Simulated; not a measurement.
# Ru_Mg in MgO (Fm-3m), charge +2, part 2 of 2

Aim: the structure, spin and electronic states of Ru_Mg in MgO (Fm-3m) with charge +2. The model is a cell of 54 host atoms with 1 Mg taken out and 1 Ru put in.

Plane-wave PAW DFT, r2SCAN; relaxation and single points of a defect supercell at fixed charge in a uniform background.

So far: Starting point; Geometry, r2SCAN.

### Step 2. Geometry, r2SCAN (continued)

Level of this step: plane-wave PAW DFT, r2SCAN; relaxation of all atoms of a defect supercell at fixed charge in a uniform background; PAW set soft_1.

Relaxation path:

| step | energy less that of the first step (eV) | largest force component (eV/Å) |
| --- | --- | --- |
| 1 | 0.0000 | 2.7306 |
| 2 | -1.5480 | 1.2737 |
| 3 | -1.9305 | 0.3513 |
| 4 | -1.9832 | 0.2348 |
| 5 | -1.9953 | 0.1162 |
| 6 | -2.0028 | 0.0333 |
| 7 | -2.0032 | 0.0131 |
| 8 | -2.0032 | 0.0036 |

The atoms that moved most (Å, from the sites as typed, ahead of the random displacement, the mean shift of all atoms taken out):

| atom | dx | dy | dz | length |
| --- | --- | --- | --- | --- |
| O50 | -0.006 | -0.006 | -0.125 | 0.125 |
| O28 | 0.006 | 0.006 | 0.125 | 0.125 |
| Mg47 | 0.000 | 0.047 | -0.027 | 0.055 |
| Mg35 | 0.047 | 0.000 | -0.027 | 0.055 |
| Mg37 | 0.000 | -0.047 | 0.028 | 0.055 |
| Mg13 | -0.047 | 0.000 | 0.027 | 0.054 |
| Mg39 | 0.047 | 0.000 | 0.027 | 0.054 |
| Mg33 | 0.000 | -0.047 | -0.027 | 0.054 |

The largest force component ends at 0.0036 eV/Å, within the tolerance of 0.02 eV/Å. The energy fell by 2.00 eV, counted from the randomly displaced start.

Neighbours of Ru51 at the end:

| atom | distance (Å) |
| --- | --- |
| O50 | 1.979 |
| O28 | 1.979 |
| O34 | 2.054 |
| O44 | 2.054 |
| O46 | 2.055 |
| O32 | 2.055 |
| Mg49 | 3.015 |
| Mg53 | 3.015 |
| Mg9 | 3.016 |
| Mg21 | 3.016 |
| Mg15 | 3.027 |
| Mg45 | 3.027 |
| Mg33 | 3.027 |
| Mg39 | 3.027 |
| Mg13 | 3.028 |
| Mg47 | 3.028 |

### Step 3. Single point

Defect states can disperse in a cell of this size, so the energy is taken again at a 2×2×2 shifted mesh, on the relaxed structure. This run also reports how far each state near the gap is spread, and the spin density at the nuclei.

The sampling is now a 2×2×2 shifted mesh.

qp2_M2.point/input.yaml

```yaml
crystal:
  checkpoint: "../qp2_M2.relax.run"
  host: checkpoint
total_charge: 2
basis:
  ecutwfc: 500
  xc_grid: 2
hamiltonian:
  xc: r2scan
  pseudopotentials: { kind: paw, paw: { folder: soft_1 } }
kpoints:
  mp_grid: { grid: [2, 2, 2], shift: [0.5, 0.5, 0.5] }
magnetization:
  spin_polarized: true
  initial_magnetization: 2
  spin_locking: { lock_magnetization: hard }
scf:
  occupations: { method: fermi_dirac, width: 0.01 }
  max_iter: 80
output:
  forces: true
  eigenvalues: true
  charged_corrections:
    epsilon: 3.24
    static_epsilon: 10.37
    defect_position: [0.666667, 0.666667, 0.333333]
  eigenstates: { localisation: true }
  populations: true
  efg: {}
checkpoint:
  read: "../qp2_M2.relax.run"
  write: "../qp2_M2.point.run"
  compress: false
  write_wavefunctions: false
  write_every: 100000
```

Run with:

```console
$ dft run input.yaml --threads 4 --pin off --max-ram 15073MiB --backend cpu --events-out ev --progress --plain --runs-dir out
```

Numbers of over 12 decimals in the logs are rounded to 6 here.

Output:

```text
[...]
crystal.checkpoint: the structure is that of <dir>, a `relax` run, at its step 8: its result, under r2scan at a charge of 2 e; 54 atoms read, 1 with a starting moment; crystal.structure_sha256 for this input is
Ru: output.efg is read without spin–orbit coupling, which moves field gradients at and beside such atoms by some per cent and up to a factor of two; PAW files take it under magnetization.noncollinear and magnetization.spin_orbit
[...]
Crystal: 54 atoms, lattice volume = 502.776 Å³
Basis set: ecut = 500 eV, 12675 PW (Γ), exchange–correlation on 144×144×144 points (8 copies of the dense FFT grid, shifted against one another)
Bands: 273, of which v1, the nominal top of the filled ones, is band 218 counted from 1 (217 counted from 0)
Symmetry: 1 space group operations
[...]
k-points: 4 of 8 (time reversal used)
[...]
Stability of the state it starts from, as read at its close in the collinear treatment: not read, because the mixer in use, unlike msr1, does not test its closes by its own steps (another_mixer); its run was given moments
Starting moments: Σ|m| = 2 μB on 1 of 54 sites; this step starts from the density that it was given
[...]
SCF iter  14: F=-71434.105446 eV  HF=-71434.105446 eV  |F-HF|=2.56e-9  |Δ(HF+E_count)|=   6.97e-8  Δρ=1.24e-6 (↑5.23e-7 ↓1.24e-6)  dr2=4.63e-9  dr2_τ=2.22e-10  dr2_m=1.70e-9  M=2.000 μB ∫|m|=2.162 μB  ethr=3.83e-12  ⟨swp⟩=5.0  Hψ=8351  notcnv=0
SCF 1 converged in 14 iterations: F = -71434.105446 eV  dr2 = 4.63e-9
[...]
this state was not tested for a lower state beside it, because the mixer in use, unlike msr1, does not test its closes by its own steps (another_mixer; see scf.mixing.algorithm and scf.lower_state_search)
SCF converged after 14 iterations
Magnetization: 2.0000 μB (219.0000 up, 217.0000 down)
Absolute magnetization: 2.1678 μB (∫|ρ↑−ρ↓|, with the PAW one-centre terms)
[...]
Per-site moments (μB) at R_I (Å): [(-0.000173087, 0.849129), (-0.000534467, 0.858870), (1.3802086295688442e-5, 0.868756), [... 51 left out ...]
Free energy (F): -71434.105446 eV
[...]
Internal energy: -71434.105446 eV  (E = F + TS)
E sigma→0 (E₀):  -71434.105446 eV
Fermi energy:    9.706908 (↑ 10.370714, ↓ 9.706908) eV
[...]
--- Forces (eV/Å), atoms counted from 1 ---
  atom   1  Mg    -0.00360752    -0.00266522    -0.01372449
  atom   2  O     -0.00001823     0.00001211    -0.00007473
  [... 6 atoms left out ...]
  atom   9  Mg    -0.00381705     0.00261810    -0.00052974
  [... 18 atoms left out ...]
  atom  28  O     -0.05441709    -0.05515835    -0.04097782
  [... 3 atoms left out ...]
  atom  32  O     -0.03521093    -0.02832845    -0.04371996
  [... 1 atom left out ...]
  atom  34  O      0.03308335     0.03570091     0.04392994
  [... 9 atoms left out ...]
  atom  44  O     -0.03209585    -0.03473713    -0.04314297
  [... 1 atom left out ...]
  atom  46  O      0.03530014     0.03000529     0.04466337
  [... 2 atoms left out ...]
  atom  49  Mg     0.00612327     0.00482098     0.01010835
  atom  50  O      0.05520719     0.05568087     0.04438532
  atom  51  Ru     0.00095138    -0.00212215    -0.00351763
  [... 1 atom left out ...]
  atom  53  Mg    -0.00437601    -0.00719718    -0.01177173
  [... 1 atom left out ...]
  max |Σ_I F_I| component: 8.28e-3 eV/Å
--- PAW observables at the nuclei: V_zz in 10²¹ V/m², potentials from the cell's mean, atoms counted from 1 ---
  [... 16 lines on atoms farther from the defect left out ...]
  atom   9  Mg V_zz =    -0.377143   η = 0.0226   by run symmetry: allowed
            electrostatic potential = -1106.163438 V   contact ρ = 7811.455490 e/Å³   contact ρ_s (e/Å³): all electrons -0.005289, valence -0.005195
  [... 36 lines on atoms farther from the defect left out ...]
  atom  28  O  V_zz =    +5.710131   η = 0.0004   by run symmetry: allowed
[...]
atom  32  O  V_zz =    +7.245046   η = 0.4345   by run symmetry: allowed
[...]
atom  34  O  V_zz =    +7.245160   η = 0.4350   by run symmetry: allowed
[...]
atom  44  O  V_zz =    +7.243597   η = 0.4349   by run symmetry: allowed
[...]
atom  46  O  V_zz =    +7.246408   η = 0.4345   by run symmetry: allowed
[...]
atom  49  Mg V_zz =    -0.453454   η = 0.0399   by run symmetry: allowed
[...]
atom  50  O  V_zz =    +5.710931   η = 0.0004   by run symmetry: allowed
[...]
atom  51  Ru V_zz =   +17.069245   η = 0.0121   by run symmetry: allowed
[...]
atom  53  Mg V_zz =    -0.453426   η = 0.0396   by run symmetry: allowed
[...]
--- Charged-cell corrections in eV (Makov–Payne, q = +2.000 e, ε = 3.240 of the electrons, 10.370 with the ions) ---
[...]
E_corr1          = +3.228629  (monopole, q²α_M/2εL)
  F Makov-Payne    = n/a  (the rows are of the electrons' constant alone; dft place-levels tells what screens the charge)
[...]
--- Band table (eV; the first three rows and the last of 8) ---
[...]
[... further k-points left out ...]
--- Löwdin populations: 54 sites ---
  site symbol       q [e]    m [muB]
     0     Mg      8.4265    -0.0005
     1      O      7.4133    -0.0005
  [... 6 atoms left out ...]
     8     Mg      8.4280    -0.0002
  [... 18 atoms left out ...]
    27      O      7.1263     0.1387
  [... 3 atoms left out ...]
    31      O      7.1920     0.0372
  [... 1 atom left out ...]
    33      O      7.1919     0.0373
  [... 9 atoms left out ...]
    43      O      7.1920     0.0372
  [... 1 atom left out ...]
    45      O      7.1920     0.0372
  [... 2 atoms left out ...]
    48     Mg      8.4281    -0.0002
    49      O      7.1261     0.1388
    50     Ru     14.6553     1.5081
  [... 1 atom left out ...]
    52     Mg      8.4281    -0.0002
  [... 1 atom left out ...]
  spilling = 0.008062 (of n_electrons = 436.000000)
```

Run time: 3.2 min. Hardware: 4 threads of Arm Neoverse V2, shared host; peak memory 4 GiB.

Under r2SCAN at a 2×2×2 shifted mesh the largest force component on this structure is 0.06 eV/Å.

From eigenstates.tsv, first k-point; energies on the run's zero. The participation number counts the atoms that a state is spread over, of 54; bands count from 0.

| spin | band | energy (eV) | occupation | participation | largest share on | share |
| --- | --- | --- | --- | --- | --- | --- |
| down | 211 | 7.641 | 1.00 | 24.5 | O2 | 0.06 |
| down | 212 | 7.727 | 1.00 | 22.7 | O24 | 0.06 |
| down | 213 | 7.744 | 1.00 | 20.8 | O2 | 0.09 |
| down | 214 | 8.006 | 1.00 | 25.5 | O36 | 0.06 |
| down | 215 | 8.012 | 1.00 | 25.5 | O2 | 0.05 |
| down | 216 | 9.318 | 1.00 | 2.5 | Ru51 | 0.62 |
| down | 217 | 10.047 | 0.00 | 2.2 | Ru51 | 0.67 |
| down | 218 | 10.056 | 0.00 | 2.2 | Ru51 | 0.66 |
| down | 219 | 12.637 | 0.00 | 3.0 | Ru51 | 0.55 |
| down | 220 | 12.773 | 0.00 | 2.7 | Ru51 | 0.59 |
| down | 221 | 14.209 | 0.00 | 53.6 | O28 | 0.02 |
| up | 213 | 7.730 | 1.00 | 19.5 | O2 | 0.09 |
| up | 214 | 7.989 | 1.00 | 26.3 | O36 | 0.06 |
| up | 215 | 7.995 | 1.00 | 25.9 | O2 | 0.06 |
| up | 216 | 8.152 | 1.00 | 5.4 | Ru51 | 0.40 |
| up | 217 | 8.208 | 1.00 | 6.2 | Ru51 | 0.36 |
| up | 218 | 8.733 | 1.00 | 3.2 | Ru51 | 0.54 |
| up | 219 | 12.043 | 0.00 | 3.0 | Ru51 | 0.55 |
| up | 220 | 12.294 | 0.00 | 3.1 | Ru51 | 0.54 |
| up | 221 | 14.168 | 0.00 | 53.5 | O28 | 0.02 |
| up | 222 | 16.115 | 0.00 | 52.9 | O28 | 0.03 |
| up | 223 | 16.821 | 0.00 | 45.6 | O28 | 0.05 |

Under r2SCAN at the first k-point of a 2×2×2 shifted mesh, the highest filled state is spin down, spread over 2 of 54 atoms, and the lowest empty one, 0.73 eV above it, is spin down, spread over 2 of 54 atoms.

Valence electrons by atom (Löwdin), nearest atoms first, with the excess over far atoms of the same element, which can also hold differences between inequivalent host sites (the log counts sites from 0):

| atom | distance from the centre (Å) | electrons | excess |
| --- | --- | --- | --- |
| Ru51 | 0.00 | 14.655 | - |
| O28 | 1.98 | 7.126 | -0.288 |
| O50 | 1.98 | 7.126 | -0.288 |
| O44 | 2.05 | 7.192 | -0.222 |
| O46 | 2.05 | 7.192 | -0.222 |
| O32 | 2.06 | 7.192 | -0.222 |
| O34 | 2.06 | 7.192 | -0.222 |
| Mg9 | 3.01 | 8.428 | -0.002 |

The largest moments in the atoms' spheres: Ru51 1.16, O50 0.12, O28 0.12, O34 0.03, O44 0.03, O46 0.03 μB.

Contact couplings A = (2/3) μ0 ge μB gN μN ρs / (2S h), for each element's most abundant magnetic isotope:

| atom | isotope | distance from the centre (Å) | contact spin density (e/Å³) | A (MHz) |
| --- | --- | --- | --- | --- |
| Ru51 | 101Ru | 0.00 | -4.73 | 80.7 |
| O50 | 17O | 1.98 | 0.183 | -8.2 |
| O28 | 17O | 1.98 | 0.183 | -8.2 |
| O44 | 17O | 2.05 | 0.0648 | -2.9 |
| O34 | 17O | 2.06 | 0.0648 | -2.9 |
| O46 | 17O | 2.05 | 0.0648 | -2.9 |
| O32 | 17O | 2.06 | 0.0647 | -2.9 |
| Mg13 | 25Mg | 3.03 | 0.0550 | -1.1 |
| Mg35 | 25Mg | 3.03 | 0.0550 | -1.1 |
| Mg37 | 25Mg | 3.03 | 0.0550 | -1.1 |

From the caveats of place-levels on the r2SCAN run of this state at a 2×2×2 shifted mesh, each cut to its opening words:

- charge +2 (2 μB): it parts from the run that its charge is read beside by 2 carriers, of which the mean alone is read, by its potential at epsilon 3.24, taken for that of held [...]
- charge +2 (2 μB): its alignment with the host at atomic sites is doubtful: the cell is too small to show whether the defect's potential has decayed: take a larger one
- charge +2 (2 μB): flagged: stability check not made

### Step 4. What came out

```
charge                                                                 : +2
total moment                                                           : 2.00 μB, locked in the input
energy gained in the first finished relaxation of this state as set up : 2.00 eV, from the randomly displaced start
largest displacement from the ideal sites                              : 0.13 Å
neighbours of Ru51                                                     : O 1.98, O 1.98, O 2.05, O 2.05, O 2.05, O 2.05 Å
correction by place-levels, image charge and alignment (r2SCAN)        : 1.77 eV
move of Ru51 off its site                                              : 0.00 Å
highest filled state at the first k-point                              : spin down, spread over 2 of 54 atoms
lowest empty state at the first k-point                                : 0.73 eV above it, spin down, spread over 2 of 54 atoms
largest moment in an atom's sphere                                     : 1.16 μB on Ru51
largest contact hyperfine coupling                                     : 81 MHz (101Ru, Ru51)
```

What this shows: At charge +2 the cell relaxes by 2.00 eV from its start (a figure that depends in part on that start) in its first finished relaxation; after the last one (r2SCAN) atoms stand up to 0.13 Å from the ideal sites; at the first k-point the highest filled state is spread over 2 of 54 atoms and the lowest empty one lies 0.73 eV above it. place-levels (r2SCAN) holds charge +2 at 2 μB (lowest), 0 μB (0.86 eV over the lowest) and 4 μB (1.48 eV over the lowest), and puts (+2/+1) at 1.13 eV above the valence top, with a gap of 5.68 eV. The energy fell by 2.003 eV from the randomly displaced start; against the sites as typed, O50 ends farthest off, by 0.13 Å, once the mean shift is taken out. Against a neutral run at the same places, place-levels reads the difference in charge as narrow (0.93 Å where it is widest against the cell, wide from 1.26 Å); the carrier so read can be that of either run. Limits: the images are only 8.9 Å apart; r2SCAN makes the gap too small and tends to spread out bound carriers; spin–orbit coupling, which can matter with heavy atoms, is left out.

[Logs are printed without paths, hosts, clocks, repeated set-up lines and the standing remarks that a program may print on its own settings, such as how far it seeks lower states.]

[Hosts, paths, dates, database ids (printed as entryN), source tags and the programs' standing remarks are cut or masked in the printed files.]

[A defect's name tells the site on which it was built; relaxed atoms can leave that site.]

[For some hosts the program warned that the k-mesh of the response run may be too coarse for force constants and the static dielectric constant; such warnings are not shown here.]
